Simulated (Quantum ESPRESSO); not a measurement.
# ZnCo3C: a ladder in cutoff, mesh and threshold together, part 2 of 2

Wanted: the cheapest choice of cutoff, mesh and threshold together that holds the magnetic results of ZnCo3C.

Quantum ESPRESSO 7.5; PBE; plane waves with SSSP 1.3 efficiency PBE potentials, no spin-orbit coupling (settings of the first rung).

So far, largest spin moment in the atom's sphere (μB): step 2 (rung 1, start ferro +++) 0.315; step 3 (rung 1, start ferri ++-) 0.314; step 4 (rung 2, start ferro +++) 0.367; step 5 (rung 2, start ferri ++-) 0.366.

### Step 6. Rung 3, start ferro +++

pw.in reads:

```
&CONTROL
  calculation = 'scf'
  prefix = 'pwscf'
  outdir = './tmp'
  pseudo_dir = './pseudo'
  disk_io = 'nowf'
  tprnfor = .true.
  tstress = .true.
/
&SYSTEM
  ibrav = 0
  celldm(1) = 8
  nat = 5
  ntyp = 3
  ecutwfc = 50
  ecutrho = 400
  nbnd = 51
  occupations = 'smearing'
  smearing = 'fd'
  degauss = 0.00367493
  nspin = 2
  starting_magnetization(1) = 0
  starting_magnetization(2) = 0.1176
  starting_magnetization(3) = 0
/
&ELECTRONS
  conv_thr = 1d-08
  electron_maxstep = 150
  mixing_beta = 0.3
/
ATOMIC_SPECIES
Zn     65.3800 Zn_pbe_v1.uspp.F.UPF
Co     58.9332 Co_pbe_v1.2.uspp.F.UPF
C      12.0110 C.pbe-n-kjpaw_psl.1.0.0.UPF
CELL_PARAMETERS alat
   0.8803653774225    0.0000000000000    0.0000000000000
   0.0000000000000    0.8803653774225    0.0000000000000
   0.0000000000000    0.0000000000000    0.8803653774225
ATOMIC_POSITIONS crystal
Zn      0.0000000000    0.0000000000    0.0000000000
Co      0.0000000000    0.5000000000    0.5000000000
Co      0.5000000000    0.5000000000    0.0000000000
Co      0.5000000000    0.0000000000    0.5000000000
C       0.5000000000    0.5000000000    0.5000000000
K_POINTS automatic
8 8 8 0 0 0
```

The run is started by

```
> OMP_NUM_THREADS=1 mpirun -n 2 pw.x -nk 2 -in pw.in > pw.out
```

Log:

```text
     [... lines left out ...]
Program PWSCF v.7.5 starts
     [... lines left out ...]
     number of atoms/cell      =            5
     [... lines left out ...]
     number of electrons       =        75.00
     number of Kohn-Sham states=           51
     kinetic-energy cutoff     =      50.0000  Ry
     charge density cutoff     =     400.0000  Ry
     scf convergence threshold =      1.0E-08
     [... lines left out ...]
     48 Sym. Ops., with inversion, found
     [... lines left out ...]
     number of k points=    35  Fermi-Dirac smearing, width (Ry)=  0.0037
     [... lines left out ...]
     iteration # 21     ecut=    50.00 Ry     beta= 0.30
     [... lines left out ...]
     Magnetic moment per site  (integrated on atomic sphere of radius R)
     atom   1 (R=0.257)  charge= 18.7192  magn= -0.0250
     atom   2 (R=0.182)  charge= 14.0596  magn=  0.3735
     atom   3 (R=0.182)  charge= 14.0596  magn=  0.3735
     atom   4 (R=0.182)  charge= 14.0596  magn=  0.3735
     atom   5 (R=0.182)  charge=  2.8760  magn= -0.0393
     [... lines left out ...]
     the Fermi energy is    16.8325 ev
!    total energy              =   -1375.46446001 Ry
     estimated scf accuracy    <          8.9E-09 Ry
     smearing contrib. (-TS)   =      -0.00208043 Ry
     [... lines left out ...]
     total magnetization       =     1.04 Bohr mag/cell
     absolute magnetization    =     1.33 Bohr mag/cell
     convergence has been achieved in  21 iterations
     [... lines left out ...]
     Total force =     0.000000     Total SCF correction =     0.000000
     [... lines left out ...]
          total   stress  (Ry/bohr**3)                   (kbar)     P=       -0.28
     [... lines left out ...]
```

Run time: 1.8 min. Hardware: 2 MPI ranks of Arm Neoverse V1, shared host; peak memory 0.4 GiB.

Numbers from this step:

```
magnetization  : 1.04 μB
final state    : ferromagnetic
largest moment : 0.3735 μB
```

### Step 7. Rung 3, start ferri ++-

Changes to pw.in since step 6:

```diff
@@ -13,6 +13,6 @@
   nat = 5
-  ntyp = 3
+  ntyp = 4
   ecutwfc = 50
   ecutrho = 400
-  nbnd = 51
+  nbnd = 49
   occupations = 'smearing'
@@ -23,3 +23,4 @@
   starting_magnetization(2) = 0.1176
-  starting_magnetization(3) = 0
+  starting_magnetization(3) = -0.1176
+  starting_magnetization(4) = 0
 /
@@ -32,3 +33,4 @@
 Zn     65.3800 Zn_pbe_v1.uspp.F.UPF
-Co     58.9332 Co_pbe_v1.2.uspp.F.UPF
+Co1    58.9332 Co_pbe_v1.2.uspp.F.UPF
+Co2    58.9332 Co_pbe_v1.2.uspp.F.UPF
 C      12.0110 C.pbe-n-kjpaw_psl.1.0.0.UPF
@@ -40,5 +42,5 @@
 Zn      0.0000000000    0.0000000000    0.0000000000
-Co      0.0000000000    0.5000000000    0.5000000000
-Co      0.5000000000    0.5000000000    0.0000000000
-Co      0.5000000000    0.0000000000    0.5000000000
+Co1     0.0000000000    0.5000000000    0.5000000000
+Co1     0.5000000000    0.5000000000    0.0000000000
+Co2     0.5000000000    0.0000000000    0.5000000000
 C       0.5000000000    0.5000000000    0.5000000000
```

Log:

```text
     [... lines left out ...]
Program PWSCF v.7.5 starts
     [... lines left out ...]
     number of atoms/cell      =            5
     [... lines left out ...]
     number of electrons       =        75.00
     number of Kohn-Sham states=           49
     kinetic-energy cutoff     =      50.0000  Ry
     charge density cutoff     =     400.0000  Ry
     scf convergence threshold =      1.0E-08
     [... lines left out ...]
     16 Sym. Ops., with inversion, found
     [... lines left out ...]
     number of k points=    75  Fermi-Dirac smearing, width (Ry)=  0.0037
     [... lines left out ...]
     iteration # 22     ecut=    50.00 Ry     beta= 0.30
     [... lines left out ...]
     Magnetic moment per site  (integrated on atomic sphere of radius R)
     atom   1 (R=0.257)  charge= 18.7192  magn= -0.0250
     atom   2 (R=0.182)  charge= 14.0596  magn=  0.3737
     atom   3 (R=0.182)  charge= 14.0596  magn=  0.3737
     atom   4 (R=0.182)  charge= 14.0596  magn=  0.3735
     atom   5 (R=0.182)  charge=  2.8760  magn= -0.0393
     [... lines left out ...]
     the Fermi energy is    16.8327 ev
!    total energy              =   -1375.46446001 Ry
     estimated scf accuracy    <          2.3E-09 Ry
     smearing contrib. (-TS)   =      -0.00207977 Ry
     [... lines left out ...]
     total magnetization       =     1.04 Bohr mag/cell
     absolute magnetization    =     1.34 Bohr mag/cell
     convergence has been achieved in  22 iterations
     [... lines left out ...]
     Total force =     0.000000     Total SCF correction =     0.000000
     [... lines left out ...]
          total   stress  (Ry/bohr**3)                   (kbar)     P=       -0.66
     [... lines left out ...]
```

Run time: 3.6 min. Hardware: 2 MPI ranks; peak memory 0.57 GiB.

Numbers from this step:

```yaml
magnetization: 1.041 μB
final_state: ferromagnetic
largest_moment: 0.3737 μB
```

The typed signs were not kept.

### Step 8. Rung 4, start ferro +++

pw.in reads:

```
&CONTROL
  calculation = 'scf'
  prefix = 'pwscf'
  outdir = './tmp'
  pseudo_dir = './pseudo'
  disk_io = 'nowf'
  tprnfor = .true.
  tstress = .true.
/
&SYSTEM
  ibrav = 0
  celldm(1) = 8
  nat = 5
  ntyp = 3
  ecutwfc = 65
  ecutrho = 520
  nbnd = 51
  occupations = 'smearing'
  smearing = 'fd'
  degauss = 0.00367493
  nspin = 2
  starting_magnetization(1) = 0
  starting_magnetization(2) = 0.1176
  starting_magnetization(3) = 0
/
&ELECTRONS
  conv_thr = 5d-10
  electron_maxstep = 150
  mixing_beta = 0.3
/
ATOMIC_SPECIES
Zn     65.3800 Zn_pbe_v1.uspp.F.UPF
Co     58.9332 Co_pbe_v1.2.uspp.F.UPF
C      12.0110 C.pbe-n-kjpaw_psl.1.0.0.UPF
CELL_PARAMETERS alat
   0.8803653774225    0.0000000000000    0.0000000000000
   0.0000000000000    0.8803653774225    0.0000000000000
   0.0000000000000    0.0000000000000    0.8803653774225
ATOMIC_POSITIONS crystal
Zn      0.0000000000    0.0000000000    0.0000000000
Co      0.0000000000    0.5000000000    0.5000000000
Co      0.5000000000    0.5000000000    0.0000000000
Co      0.5000000000    0.0000000000    0.5000000000
C       0.5000000000    0.5000000000    0.5000000000
K_POINTS automatic
10 10 10 0 0 0
```

Log:

```text
     [... lines left out ...]
Program PWSCF v.7.5 starts
     [... lines left out ...]
     number of atoms/cell      =            5
     [... lines left out ...]
     number of electrons       =        75.00
     number of Kohn-Sham states=           51
     kinetic-energy cutoff     =      65.0000  Ry
     charge density cutoff     =     520.0000  Ry
     scf convergence threshold =      5.0E-10
     [... lines left out ...]
     48 Sym. Ops., with inversion, found
     [... lines left out ...]
     number of k points=    56  Fermi-Dirac smearing, width (Ry)=  0.0037
     [... lines left out ...]
     iteration # 24     ecut=    65.00 Ry     beta= 0.30
     [... lines left out ...]
     Magnetic moment per site  (integrated on atomic sphere of radius R)
     atom   1 (R=0.257)  charge= 18.7195  magn= -0.0250
     atom   2 (R=0.182)  charge= 14.0600  magn=  0.3789
     atom   3 (R=0.182)  charge= 14.0600  magn=  0.3789
     atom   4 (R=0.182)  charge= 14.0600  magn=  0.3789
     atom   5 (R=0.182)  charge=  2.8748  magn= -0.0398
     [... lines left out ...]
     the Fermi energy is    16.8302 ev
!    total energy              =   -1375.46692875 Ry
     estimated scf accuracy    <          2.2E-10 Ry
     smearing contrib. (-TS)   =      -0.00203539 Ry
     [... lines left out ...]
     total magnetization       =     1.06 Bohr mag/cell
     absolute magnetization    =     1.35 Bohr mag/cell
     convergence has been achieved in  24 iterations
     [... lines left out ...]
     Total force =     0.000000     Total SCF correction =     0.000000
     [... lines left out ...]
          total   stress  (Ry/bohr**3)                   (kbar)     P=        3.78
     [... lines left out ...]
```

Run time: 6.1 min. Hardware: 2 MPI ranks; peak memory 0.7 GiB.

This step gave:

| Property | Result |
| --- | --- |
| magnetization | 1.057 μB |
| final state | ferromagnetic |
| largest moment | 0.3789 μB |

### Step 9. Rung 4, start ferri ++-

Changes to pw.in since step 8:

```diff
@@ -13,6 +13,6 @@
   nat = 5
-  ntyp = 3
+  ntyp = 4
   ecutwfc = 65
   ecutrho = 520
-  nbnd = 51
+  nbnd = 49
   occupations = 'smearing'
@@ -23,3 +23,4 @@
   starting_magnetization(2) = 0.1176
-  starting_magnetization(3) = 0
+  starting_magnetization(3) = -0.1176
+  starting_magnetization(4) = 0
 /
@@ -32,3 +33,4 @@
 Zn     65.3800 Zn_pbe_v1.uspp.F.UPF
-Co     58.9332 Co_pbe_v1.2.uspp.F.UPF
+Co1    58.9332 Co_pbe_v1.2.uspp.F.UPF
+Co2    58.9332 Co_pbe_v1.2.uspp.F.UPF
 C      12.0110 C.pbe-n-kjpaw_psl.1.0.0.UPF
@@ -40,5 +42,5 @@
 Zn      0.0000000000    0.0000000000    0.0000000000
-Co      0.0000000000    0.5000000000    0.5000000000
-Co      0.5000000000    0.5000000000    0.0000000000
-Co      0.5000000000    0.0000000000    0.5000000000
+Co1     0.0000000000    0.5000000000    0.5000000000
+Co1     0.5000000000    0.5000000000    0.0000000000
+Co2     0.5000000000    0.0000000000    0.5000000000
 C       0.5000000000    0.5000000000    0.5000000000
```

Log:

```text
     [... lines left out ...]
Program PWSCF v.7.5 starts
     [... lines left out ...]
     number of atoms/cell      =            5
     [... lines left out ...]
     number of electrons       =        75.00
     number of Kohn-Sham states=           49
     kinetic-energy cutoff     =      65.0000  Ry
     charge density cutoff     =     520.0000  Ry
     scf convergence threshold =      5.0E-10
     [... lines left out ...]
     16 Sym. Ops., with inversion, found
     [... lines left out ...]
     number of k points=   126  Fermi-Dirac smearing, width (Ry)=  0.0037
     [... lines left out ...]
     iteration # 24     ecut=    65.00 Ry     beta= 0.30
     [... lines left out ...]
     Magnetic moment per site  (integrated on atomic sphere of radius R)
     atom   1 (R=0.257)  charge= 18.7195  magn= -0.0250
     atom   2 (R=0.182)  charge= 14.0600  magn=  0.3789
     atom   3 (R=0.182)  charge= 14.0600  magn=  0.3789
     atom   4 (R=0.182)  charge= 14.0600  magn=  0.3789
     atom   5 (R=0.182)  charge=  2.8748  magn= -0.0398
     [... lines left out ...]
     the Fermi energy is    16.8302 ev
!    total energy              =   -1375.46692875 Ry
     estimated scf accuracy    <          3.1E-10 Ry
     smearing contrib. (-TS)   =      -0.00203534 Ry
     [... lines left out ...]
     total magnetization       =     1.06 Bohr mag/cell
     absolute magnetization    =     1.35 Bohr mag/cell
     convergence has been achieved in  24 iterations
     [... lines left out ...]
     Total force =     0.000000     Total SCF correction =     0.000000
     [... lines left out ...]
          total   stress  (Ry/bohr**3)                   (kbar)     P=        3.90
     [... lines left out ...]
```

It took 12 min on 2 MPI ranks; peak memory 1 GiB; 24 min of CPU time.

This step gave:

```
magnetization  : 1.057 μB
final state    : ferromagnetic
largest moment : 0.3789 μB
```

The typed signs were not kept.

### Step 10. What a mistake does

One input was spoiled on purpose, to see how the program answers.

pw.in reads:

```
&CONTROL
  calculation = 'scf'
  prefix = 'pwscf'
  outdir = './tmp'
  pseudo_dir = './pseudo'
  disk_io = 'nowf'
  tprnfor = .true.
  tstress = .true.
/
&SYSTEM
  ibrav = 0
  nat = 5
  ntyp = 3
  ecutwfc = 50
  ecutrho = 400
  nbnd = 48
  occupations = 'smearing'
  smearing = 'fd'
  degauss = 0.00367493
  nspin = 2
  starting_magnetization(1) = 0
  starting_magnetization(2) = 0.1176
  starting_magnetization(3) = 0
  tot_charge = 6
/
&ELECTRONS
  conv_thr = 1d-08
  electron_maxstep = 100
  mixing_beta = 0.3
/
ATOMIC_SPECIES
Zn     65.3800 Zn_pbe_v1.uspp.F.UPF
Co     58.9332 Co_pbe_v1.2.uspp.F.UPF
C      12.0110 C.pbe-n-kjpaw_psl.1.0.0.UPF
CELL_PARAMETERS angstrom
   3.7269543600    0.0000000000    0.0000000000
   0.0000000000    3.7269543600    0.0000000000
   0.0000000000    0.0000000000    3.7269543600
ATOMIC_POSITIONS crystal
Zn      0.0000000000    0.0000000000    0.0000000000
Co      0.0000000000    0.5000000000    0.5000000000
Co      0.5000000000    0.5000000000    0.0000000000
Co      0.5000000000    0.0000000000    0.5000000000
C       0.5000000000    0.5000000000    0.5000000000
K_POINTS automatic
10 10 10 0 0 0
```

Log:

```text
[banner, memory and clock lines left out]
Program PWSCF v.7.5 starts

     file C.pbe-n-kjpaw_psl.1.0.0.UPF: wavefunction(s)  2S 2P renormalized
     Message from routine setup:
     using ibrav=0 with symmetry is DISCOURAGED, use correct ibrav instead

     bravais-lattice index     =            0
     lattice parameter (alat)  =       7.0429  a.u.
     unit-cell volume          =     349.3485 (a.u.)^3
     number of atoms/cell      =            5
     number of atomic types    =            3
     number of electrons       =        69.00
     number of Kohn-Sham states=           48
     kinetic-energy cutoff     =      50.0000  Ry
     charge density cutoff     =     400.0000  Ry
     scf convergence threshold =      1.0E-08
     mixing beta               =       0.3000
     number of iterations used =            8  plain     mixing
     Exchange-correlation= SLA  PW   PBX  PBC
                           (   1   4   3   4   0   0   0)

     [... lines left out ...]
     PseudoPot. # 1 for Zn read from file:
     Zn_pbe_v1.uspp.F.UPF
     Pseudo is Ultrasoft, Zval = 20.0

     PseudoPot. # 2 for Co read from file:
     Co_pbe_v1.2.uspp.F.UPF
     Pseudo is Ultrasoft + core correction, Zval = 17.0

     PseudoPot. # 3 for C  read from file:
     C.pbe-n-kjpaw_psl.1.0.0.UPF
     Pseudo is Projector augmented-wave + core cor, Zval =  4.0

     atomic species   valence    mass     pseudopotential
     Zn               20.00    65.38000     Zn( 1.00)
     Co               17.00    58.93320     Co( 1.00)
     C                 4.00    12.01100     C ( 1.00)

     Starting magnetic structure
     atomic species   magnetization
     Zn              0.000
     Co              0.118
     C               0.000

     48 Sym. Ops., with inversion, found

   Cartesian axes

     site n.     atom                  positions (alat units)
         1        Zn     tau(   1) = (   0.0000000   0.0000000   0.0000000  )
         2        Co     tau(   2) = (   0.0000000   0.5000000   0.5000000  )
         3        Co     tau(   3) = (   0.5000000   0.5000000   0.0000000  )
         4        Co     tau(   4) = (   0.5000000   0.0000000   0.5000000  )
         5        C      tau(   5) = (   0.5000000   0.5000000   0.5000000  )

     number of k points=    56  Fermi-Dirac smearing, width (Ry)=  0.0037

     Dense  grid:    47257 G-vectors     FFT dimensions: (  45,  45,  45)

     Smooth grid:    16831 G-vectors     FFT dimensions: (  32,  32,  32)

     Check: negative core charge=   -0.000026
     Generating pointlists ...
     new r_m :   0.2917 (alat units)  2.0543 (a.u.) for type    1
     new r_m :   0.2063 (alat units)  1.4526 (a.u.) for type    2
     new r_m :   0.2063 (alat units)  1.4526 (a.u.) for type    3

     Initial potential from superposition of free atoms

     starting charge      71.9998, renormalised to      69.0000
     Starting wfcs are   56 randomized atomic wfcs
     Checking if some PAW data can be deallocated...

     Self-consistent Calculation

     iteration #  1     ecut=    50.00 Ry     beta= 0.30
     Davidson diagonalization with overlap
     ethr =  1.00E-02,  avg # of iterations =  2.3

     total energy              =   -1381.22440503 Ry
     estimated scf accuracy    <       5.04665464 Ry

     total magnetization       =     5.22 Bohr mag/cell
     absolute magnetization    =     5.84 Bohr mag/cell

     [... further iterations left out ...]

     iteration # 14     ecut=    50.00 Ry     beta= 0.30
     Davidson diagonalization with overlap
     ethr =  4.02E-11,  avg # of iterations =  2.0

     Magnetic moment per site  (integrated on atomic sphere of radius R)
     atom   1 (R=0.292)  charge= 18.0322  magn=  0.0302
     atom   2 (R=0.206)  charge= 13.5364  magn=  2.2820
     atom   3 (R=0.206)  charge= 13.5364  magn=  2.2820
     atom   4 (R=0.206)  charge= 13.5364  magn=  2.2820
     atom   5 (R=0.206)  charge=  2.5145  magn= -0.2822

     End of self-consistent calculation

     Number of k-points >= 100: set verbosity='high' to print the bands.

     the Fermi energy is    14.5593 ev

!    total energy              =   -1382.36995450 Ry
     estimated scf accuracy    <          8.0E-10 Ry
     smearing contrib. (-TS)   =      -0.00316836 Ry
     internal energy E=F+TS    =   -1382.36678614 Ry

     The total energy is F=E-TS. E is the sum of the following terms:
     one-electron contribution =    -836.03033312 Ry
     hartree contribution      =     451.21688786 Ry
     xc contribution           =    -138.59140762 Ry
     ewald contribution        =    -852.79067304 Ry
     one-center paw contrib.   =      -6.17126022 Ry

     total magnetization       =     6.90 Bohr mag/cell
     absolute magnetization    =     7.96 Bohr mag/cell

     convergence has been achieved in  14 iterations

     Forces acting on atoms (cartesian axes, Ry/au):

     atom    1 type  1   force =     0.00000000    0.00000000    0.00000000
     atom    2 type  2   force =     0.00000000    0.00000000    0.00000000
     atom    3 type  2   force =     0.00000000    0.00000000    0.00000000
     atom    4 type  2   force =     0.00000000    0.00000000    0.00000000
     atom    5 type  3   force =     0.00000000    0.00000000    0.00000000

     Total force =     0.000000     Total SCF correction =     0.000000

     Computing stress (Cartesian axis) and pressure

          total   stress  (Ry/bohr**3)                   (kbar)     P=    -3605.89
  -0.02451237   0.00000000   0.00000000        -3605.89        0.00        0.00
   0.00000000  -0.02451237   0.00000000            0.00    -3605.89        0.00
   0.00000000   0.00000000  -0.02451237            0.00        0.00    -3605.89
```

Wall time 1.7 min (2 MPI ranks); peak memory 0.49 GiB; 3.4 min of CPU time.

Convergence was reached, yet the input spoils the result.

The fault in the input: a charge that the cell can't hold.

### Step 11. The rungs together

Ladder, by row:

| rung | cutoff (eV) | mesh | state from the first start | state from the second start | second less first (meV a seeded atom) | moment, first (μB) | moment, second (μB) | CPU time (s) |
| --- | --- | --- | --- | --- | --- | --- | --- | --- |
| 1 | 381 | 4x4x4 | ferromagnetic | ferromagnetic | 0.003288 | 0.315 | 0.3143 | 139.2 |
| 2 | 517 | 6x6x6 | ferromagnetic | ferromagnetic | 0 | 0.3667 | 0.3665 | 313.5 |
| 3 | 680 | 8x8x8 | ferromagnetic | ferromagnetic | 0 | 0.3735 | 0.3737 | 655.4 |
| 4 | 884 | 10x10x10 | ferromagnetic | ferromagnetic | 0 | 0.3789 | 0.3789 | 2200 |

### Step 12. Summary of results

```
range of the largest moment, first start : 0.315 to 0.379 μB; second start 0.314 to 0.379 μB
range of CPU time                        : 2.3 min to 37 min
```

What this shows: The two starts end within 0.5 meV of each other at every rung, so their difference tests nothing. The largest moment of the first start lies between 0.315 and 0.379 μB.

[Logs and program files are shortened in this print: banners, set-up blocks, solver, clock and traceback lines can be left out without a mark of their own.]

[Logs are printed without paths, hosts, clocks, repeated set-up lines and the standing remarks that a program may print on its own settings, such as how far it seeks lower states.]

[Hosts, paths, dates, database ids (printed as entryN), source tags and the programs' standing remarks are cut or masked in the printed files.]

[Where a cell is said to come from a database of computed structures, the database is the Materials Project.]
